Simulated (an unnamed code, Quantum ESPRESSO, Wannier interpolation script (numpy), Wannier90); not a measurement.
# BaAlGe: spin Hall conductivity from Wannier functions, part 2 of 3

Wanted: a Wannier model of BaAlGe with spin–orbit coupling and its spin Hall conductivity.

Quantum ESPRESSO and Wannier90; PBE, plane waves, spinors with spin–orbit coupling; Wannier interpolation.

So far. Step 2 (The state with spin–orbit coupling): The run, held to time reversal, converged; its Fermi energy lies at 8.28 eV on this program's zero.

### 7. Check of the interpolation

Level of this step: PBE plane-wave DFT on spinors with spin-orbit coupling, PseudoDojo norm-conserving fully relativistic potentials; Wannier interpolation (Wannier90).

Before any sum the model is held against the path.

w.win reads:

```
(the same file with)
geninterp = true
```

Started as:

```bash
OMP_NUM_THREADS=1 postw90.x w > geninterp.out
```

Output:

```text
[excerpt: banners, tables of k-points and intermediate centres left out]
                                    SYSTEM
                                    ------
                              Lattice Vectors (Ang)
                    a_1     4.352617   0.000000   0.000000
                    a_2    -2.176308   3.769477   0.000000
                    a_3     0.000000   0.000000   5.227767
                   Unit Cell Volume:      85.77244  (Ang^3)
                        Reciprocal-Space Vectors (Ang^-1)
                    b_1     1.443542   0.833429  -0.000000
                    b_2     0.000000   1.666859   0.000000
                    b_3     0.000000  -0.000000   1.201887
 *----------------------------------------------------------------------------*
 |   Site       Fractional Coordinate          Cartesian Coordinate (Ang)     |
 +----------------------------------------------------------------------------+
 | ba   1   0.00000   0.00000   0.00000   |    0.00000   0.00000   0.00000    |
 | al   1   0.66667   0.33333   0.50000   |    2.17631   1.25649   2.61388    |
 | ge   1   0.33333   0.66667   0.50000   |   -0.00000   2.51298   2.61388    |
 *----------------------------------------------------------------------------*
 *-------------------------------- POSTW90 -----------------------------------*
 |  Number of Wannier Functions               :                34             |
 |  Number of electrons per state             :                 1             |
 |  Scissor shift applied to conduction bands :             0.000             |
 |  Number of valence bands                   :       not defined             |
 |  Fermi energy (eV)                         :             0.000             |
 |  Output verbosity (1=low, 5=high)          :                 1             |
[... cut ...]
 *----------------------------------------------------------------------------*
 *----------------------------------------------------------------------------*
 *------------------------Generic Band Interpolation--------------------------*
 |  Compute Properties at given k-points      :                 T             |
 |  Calculate band gradients                  :                 F             |
 |  Write data into a single file             :                 T             |
 *----------------------------------------------------------------------------*
 *---------------------------------- K-MESH ----------------------------------*
 +----------------------------------------------------------------------------+
 |                    Distance to Nearest-Neighbour Shells                    |
 |                    ------------------------------------                    |
 |          Shell             Distance (Ang^-1)          Multiplicity         |
 |          -----             -----------------          ------------         |
 +----------------------------------------------------------------------------+
 | The b-vectors are chosen automatically                                     |
 | The following shells are used:                       1,  2                 |
 +----------------------------------------------------------------------------+
 |                        Shell   # Nearest-Neighbours                        |
 |                        -----   --------------------                        |
 |                          1               2                                 |
 |                          2               6                                 |
 +----------------------------------------------------------------------------+
 | Completeness relation is fully satisfied [Eq. (B1), PRB 56, 12847 (1997)]  |
 +----------------------------------------------------------------------------+
 |                  b_k Vectors (Ang^-1) and Weights (Ang^2)                  |
 |                  ----------------------------------------                  |
 |            No.         b_k(x)      b_k(y)      b_k(z)        w_b           |
 |            ---        --------------------------------     --------        |
 +----------------------------------------------------------------------------+
 |                           b_k Directions (Ang^-1)                          |
 |                           -----------------------                          |
 |            No.           x           y           z                         |
 |            ---        --------------------------------                     |
 +----------------------------------------------------------------------------+
 Reading restart information from file w.chk :
 written on   at 20:08:44 ... done
 *---------------------------------------------------------------------------*
 |                      Generic Band Interpolation routines                  |
 *---------------------------------------------------------------------------*
 |                                All done.                                  |
 *---------------------------------------------------------------------------*
 *===========================================================================*
 *===========================================================================*
 All done: postw90 exiting
```

Wannier model against the run's bands. Electronic bands along the path, in eV, zero at the Fermi level; # counts the bands kept:

```
  point     #3     #4     #5     #6     #7     #8    #9   #10
      Γ  -1.05  -1.05  -0.97  -0.97  -0.51  -0.51  0.42  0.42
halfway  -1.58  -1.58  -1.42  -1.42   0.17   0.17  1.47  1.47
      M  -1.79  -1.79  -1.65  -1.65  -0.41  -0.41  1.40  1.40
halfway  -2.94  -2.88  -1.45  -1.45   0.36   0.37  0.75  0.78
      K  -3.80  -3.74  -1.15  -1.14  -0.23  -0.21  1.98  1.99
halfway  -2.07  -2.01  -1.63  -1.62   0.71   0.75  1.79  1.80
      Γ  -1.05  -1.05  -0.97  -0.97  -0.51  -0.51  0.42  0.42
halfway  -0.93  -0.93  -0.83  -0.82   0.33   0.33  1.23  1.23
      A  -0.83  -0.83  -0.71  -0.71   0.60   0.60  1.71  1.71
halfway  -2.51  -2.51  -1.70  -1.70   0.52   0.52  1.13  1.13
      L  -2.21  -2.21  -1.28  -1.28  -0.42  -0.42  1.09  1.09
```

The same for DFT:

```
point     #3     #4     #5     #6     #7     #8    #9   #10
    Γ  -1.05  -1.05  -0.97  -0.97  -0.51  -0.51  0.42  0.42
    M  -1.79  -1.79  -1.65  -1.65  -0.41  -0.41  1.40  1.40
    K  -3.72  -3.67  -1.18  -1.17  -0.32  -0.31  1.91  1.93
    Γ  -1.05  -1.05  -0.97  -0.97  -0.51  -0.51  0.42  0.42
    A  -0.81  -0.81  -0.69  -0.69   0.60   0.60  1.66  1.66
    L  -2.22  -2.22  -1.33  -1.33  -0.51  -0.51  1.05  1.05
```

This step gave:

```
miss along the path near the Fermi energy, r.m.s.  : 0.0427 eV
miss along the path near the Fermi energy, largest : 0.1654 eV
```

### 8. Interpolation on dense meshes

Now the model is summed over the zone. Several meshes show the convergence; the finer ones use the symmetry of the state to skip equivalent points.

A script takes Wannier90's subspace and gauge as they are, with no iterations of its own, and reads the exact spin matrices. Pairs of states closer than 0.02 eV are damped in the spin and orbital sums (the key broadening serves the optics alone). Meshes are rounded to multiples of the Wannier mesh, and the results are averaged over the point group, which imposes its zeros and equalities. The key l_leaves_out drops the listed p shells from the orbital operator. 

berry.in reads:

```
seed = w
model = wannier90
reduce_mesh = true
fermi_energy = 8.28116
temperature = 100
threads = 4
electrons = 9
meshes = 24 24 18  56 56 42  84 84 63
outer_window = -1.67 28.53
frozen_window = -1.67 11.28
l_leaves_out = 2  # p shells of the metals
broadening = 0.2
plane = -0.5 -0.0 -0.5  1 0 0  0 0 1
plane_points = 61
node_window = 0.2
node_mesh = 14
```

Started as:

```bash
python berry.py berry.in
```

Output:

```text
Wannier interpolation of Berry-phase quantities

 bands 70, functions 34, k-points 48 (4 4 3), neighbours 8
 states in the outer window: 60 to 68; frozen: 12 to 20
 subspace: Omega_I = 58.1557 A^2 [...]; least singular value of the projections 2.67e-02; [...]; share on the trial orbitals 0.8797
 total spread 97.3746 A^2
   n      centre (A)                     spread (A^2)
   1    0.0000    0.0000    0.0000     4.2681
   2    0.0000    0.0000    0.0000     4.2681
   3    0.0000    0.0000    0.0000     4.6152
   4    0.0000    0.0000    0.0000     4.6152
   5    0.0000   -0.0677    0.0000     4.7835
   6    0.0000   -0.0677    0.0000     4.7835
[...]
sums are averaged over 24 operations of the point group (12 with time reversal)
 Fermi level of the model for 9 electrons at 100 K: 8.2973 eV (+16 meV from the typed one)
 model ready after 5 s

 anomalous Hall conductivity at the Fermi level (S/cm)
   mesh            T = 0: yz          zx          xy    |  T: yz          zx          xy       seconds   points summed
   24   24   18          0.0         0.0         0.0  |         0.0         0.0         0.0       7.7     10368
   56   56   42          0.0         0.0         0.0  |         0.0         0.0         0.0       6.9      9216
   84   84   63          0.0         0.0         0.0  |         0.0         0.0         0.0      18.7     25344
 mesh 24 24 18: spin Hall z:xy x:yz y:zx     -65.9    -107.7    -258.2; orbital     304.8     978.2     503.6; Nernst   0.000   0.000   0.000
 mesh 56 56 42: spin Hall z:xy x:yz y:zx     -70.3     -93.6    -252.1; orbital     310.5     976.8     504.4; Nernst   0.000   0.000   0.000
 mesh 84 84 63: spin Hall z:xy x:yz y:zx     -69.3    -101.5    -251.6; orbital     310.1     976.6     504.0; Nernst   0.000   0.000   0.000
 largest part removed by the averaging on the shifted mesh 24 24 18 (noise of model and mesh): ahc 3, shc 20, ohc 8

 at the Fermi level, T = 100 K: states below 9.000, density of states 1.751 /eV a cell
[...]
plasma energies xx yy zz (eV):    3.525    3.525    2.829
[...]
spin Hall conductivity ((hbar/e) S/cm); rows current, columns field
   x         0.0        0.0        0.0
             0.0        0.0     -101.5
             0.0      251.6        0.0
   y         0.0        0.0      101.5
             0.0        0.0        0.0
          -251.6        0.0        0.0
   z         0.0      -69.3        0.0
            69.3        0.0        0.0
             0.0        0.0        0.0
 orbital (atom-centred) Hall conductivity ((hbar/e) S/cm); rows current, columns field
   x         0.0        0.0        0.0
             0.0        0.0      976.6
             0.0     -504.0        0.0
   y         0.0        0.0     -976.6
             0.0        0.0        0.0
           504.0        0.0        0.0
   z         0.0      310.1        0.0
          -310.1        0.0        0.0
             0.0        0.0        0.0
[...]
curvature map on 61 x 61 points: largest |Omega| x y z (A^2)       48.4       27.5       12.8

 touching points of neighbouring bands within 0.2 eV: 10 found (2 s; the search isn't exhaustive)
    k (fractional)              lower band  E-EF (eV)  Chern number
   0.0000   0.3055  -0.4901        9       0.146 line or unresolved
   0.1758   0.0035   0.0000        9       0.062 line or unresolved
  -0.2625   0.0010   0.0000        9       0.121 line or unresolved
   0.0000   0.2352   0.0000        9       0.170 line or unresolved
  -0.2345   0.2354   0.0000        9       0.169 line or unresolved
  -0.1680   0.1690   0.0000        9       0.032 line or unresolved
   0.2612  -0.2605   0.0000        9       0.123 line or unresolved
   0.2513  -0.2513   0.0000        9       0.146 line or unresolved
   0.1187  -0.1184   0.0000        9      -0.150 line or unresolved
  -0.2515   0.2514   0.0000        9       0.146 line or unresolved

 done after 45 s
```

The job ended after 46 s (4 threads; peak memory 0.33 GiB; 2.6 min of CPU time).

The model follows the run's bands within 1.5 eV of the Fermi energy to 43 meV r.m.s. and 165 meV at worst, inside the 50 and 400 meV that were set as limits.

On the meshes from coarse to fine the spin Hall component z:xy at 100 K reads -66, -70 and -69 (hbar/e) S/cm. The last step changes it by about 1 %, so at the Fermi energy the sum has settled for this model.

T = 100 K, mesh [84, 84, 63]. Spin Hall conductivity against shift of the Fermi energy, zero at the neutral filling; values in (hbar/e) S/cm:

```
shift of the Fermi energy (eV)   z:xy   x:yz   y:zx
                         -1.50   78.8    415   77.6
                         -1.40   65.3    228   20.7
                         -1.30    116   94.4   11.5
                         -1.20    222   17.9     21
                         -1.10    382    0.2   18.4
                         -1.00    433     -7   14.1
                         -0.90    295     -6    9.4
                         -0.80   79.5   -3.4    2.9
                         -0.65   -0.9   -1.7   -0.2
                         -0.55   -1.5     -1   11.6
                         -0.45    6.3  -27.7    5.7
                         -0.35   16.4   -113  -40.6
                         -0.25   -4.5   -180  -76.3
                         -0.15  -20.1   -144   -159
                         -0.05  -56.1  -98.9   -237
                          0.00  -69.3   -102   -252
                          0.05  -81.8  -96.4   -256
                          0.15    -96   -111   -274
                          0.25   -107   -113   -278
                          0.35   -104   -140   -291
                          0.45   -112   -172   -310
                          0.55   -111   -405   -490
                          0.65   -116   -266   -298
                          0.80  -61.8   -179   -200
                          0.90  -33.5   -151   -145
                          1.00  -20.6  -93.3  -74.6
                          1.10  -14.7   54.7     47
                          1.20  -11.3    0.4     64
                          1.30  -54.7  -95.6  -79.8
                          1.40   -114   -145   -129
                          1.50   -126   -148   -155
```

Sign(Ω) log10(1 + |Ω|/Å²), Ω along y of the filled states over k along [1.0, 0.0, 0.0] and k along [0.0, 0.0, 1.0].

Values, 12 rows by 16 columns, each cell a mean:
```
-0.15 -0.20 -0.12 -0.09  0.01  0.05  0.05  0.02  0.03  0.01 -0.04 -0.08 -0.14 -0.25 -0.11 -0.11
-0.27 -0.41 -0.58 -0.31 -0.11  0.02  0.09  0.10  0.00 -0.04 -0.07 -0.16 -0.33 -0.53 -0.32 -0.22
 0.50  0.05 -0.56 -0.44 -0.21 -0.08  0.01  0.08 -0.06 -0.14 -0.12 -0.20 -0.43 -0.50  0.09  0.51
 1.06  0.75  0.04 -0.38 -0.25 -0.15 -0.09  0.02 -0.03 -0.13 -0.12 -0.20 -0.35 -0.02  0.66  1.03
 0.65  0.53  0.24 -0.20 -0.18 -0.09 -0.06 -0.14  0.04  0.03 -0.02 -0.15 -0.14  0.14  0.42  0.62
 0.14  0.12  0.04 -0.12 -0.08 -0.16 -0.47 -0.43  0.08  0.00  0.03 -0.05 -0.01  0.08  0.08  0.12
-0.12 -0.08 -0.08  0.01  0.05 -0.03  0.00 -0.08  0.43  0.47  0.16  0.08  0.12 -0.04 -0.12 -0.14
-0.62 -0.42 -0.14  0.14  0.15  0.02 -0.03 -0.04  0.14  0.06  0.09  0.18  0.20 -0.24 -0.53 -0.65
-1.03 -0.66  0.02  0.35  0.20  0.12  0.13  0.03 -0.02  0.09  0.15  0.25  0.38 -0.04 -0.75 -1.06
-0.51 -0.09  0.50  0.43  0.20  0.12  0.14  0.06 -0.08 -0.01  0.08  0.21  0.44  0.56 -0.05 -0.50
 0.22  0.32  0.53  0.33  0.16  0.07  0.04  0.00 -0.10 -0.09 -0.02  0.11  0.31  0.58  0.41  0.27
 0.11  0.11  0.25  0.14  0.08  0.04 -0.01 -0.03 -0.02 -0.05 -0.05 -0.01  0.09  0.12  0.20  0.15
```
Columns: k along [1.0, 0.0, 0.0] from -0.5 to 0.5; rows upwards: k along [0.0, 0.0, 1.0] from -0.5 to 0.5.

Touching points found near the Fermi energy:

```
     k1       k2       k3  lower band of the model  E - EF (eV)  Chern number (0: line or unresolved)
      0   0.3055  -0.4901                        9        0.146                                     0
 0.1758   0.0035        0                        9        0.062                                     0
-0.2625    0.001        0                        9        0.121                                     0
      0   0.2352        0                        9         0.17                                     0
-0.2345   0.2354        0                        9        0.169                                     0
 -0.168    0.169        0                        9        0.032                                     0
 0.2612  -0.2605        0                        9        0.123                                     0
 0.2513  -0.2513        0                        9        0.146                                     0
 0.1187  -0.1184        0                        9        -0.15                                     0
-0.2515   0.2514        0                        9        0.146                                     0
```

Lorentzian half width 0.2 eV; sound only where both levels lie in the frozen window. Table of interband conductivity by photon energy:

```
photon energy (eV)  Re xx = Re yy (S/cm)  Re zz (S/cm)
             0.000                   443           413
             0.200                   456           434
             0.400                   513           525
             0.600                   653           776
             0.800                   988          1435
             1.000                  1601          2292
             1.200                  2120          2332
             1.400                  2706          2100
             1.600                  3506          2190
             1.800                  4105          2328
             2.000                  4436          2270
             2.200                  4532          2133
             2.400                  4814          1993
             2.600                  5716          2004
             2.800                  6618          2281
             3.000                  6922          2726
             3.200                  6513          3121
             3.400                  5846          3483
             3.600                  5302          3979
             3.800                  4849          4681
             4.000                  4529          5495
             4.200                  4292          5970
             4.400                  4020          5535
             4.600                  3839          5042
             4.800                  3667          5308
             5.000                  3477          5728
             5.200                  3365          5360
             5.400                  3315          5239
             5.600                  3285          5507
             5.800                  3156          5616
             6.000                  2977          5232
```

(Part 2 of 3 ends here.)

[Logs and program files are shortened in this print: banners, set-up blocks, solver, clock and traceback lines can be left out without a mark of their own.]

[Logs are printed without paths, hosts, clocks, repeated set-up lines and the standing remarks that a program may print on its own settings, such as how far it seeks lower states.]

[Hosts, paths, dates, database ids (printed as entryN), source tags and the programs' standing remarks are cut or masked in the printed files.]

[Where a cell is said to come from a database of computed structures, the database is the Materials Project.]

[Lattice constants of own cells that a recipe calls measured were typed without a cited source.]

[This study's Quantum ESPRESSO runs used version 7.5.]
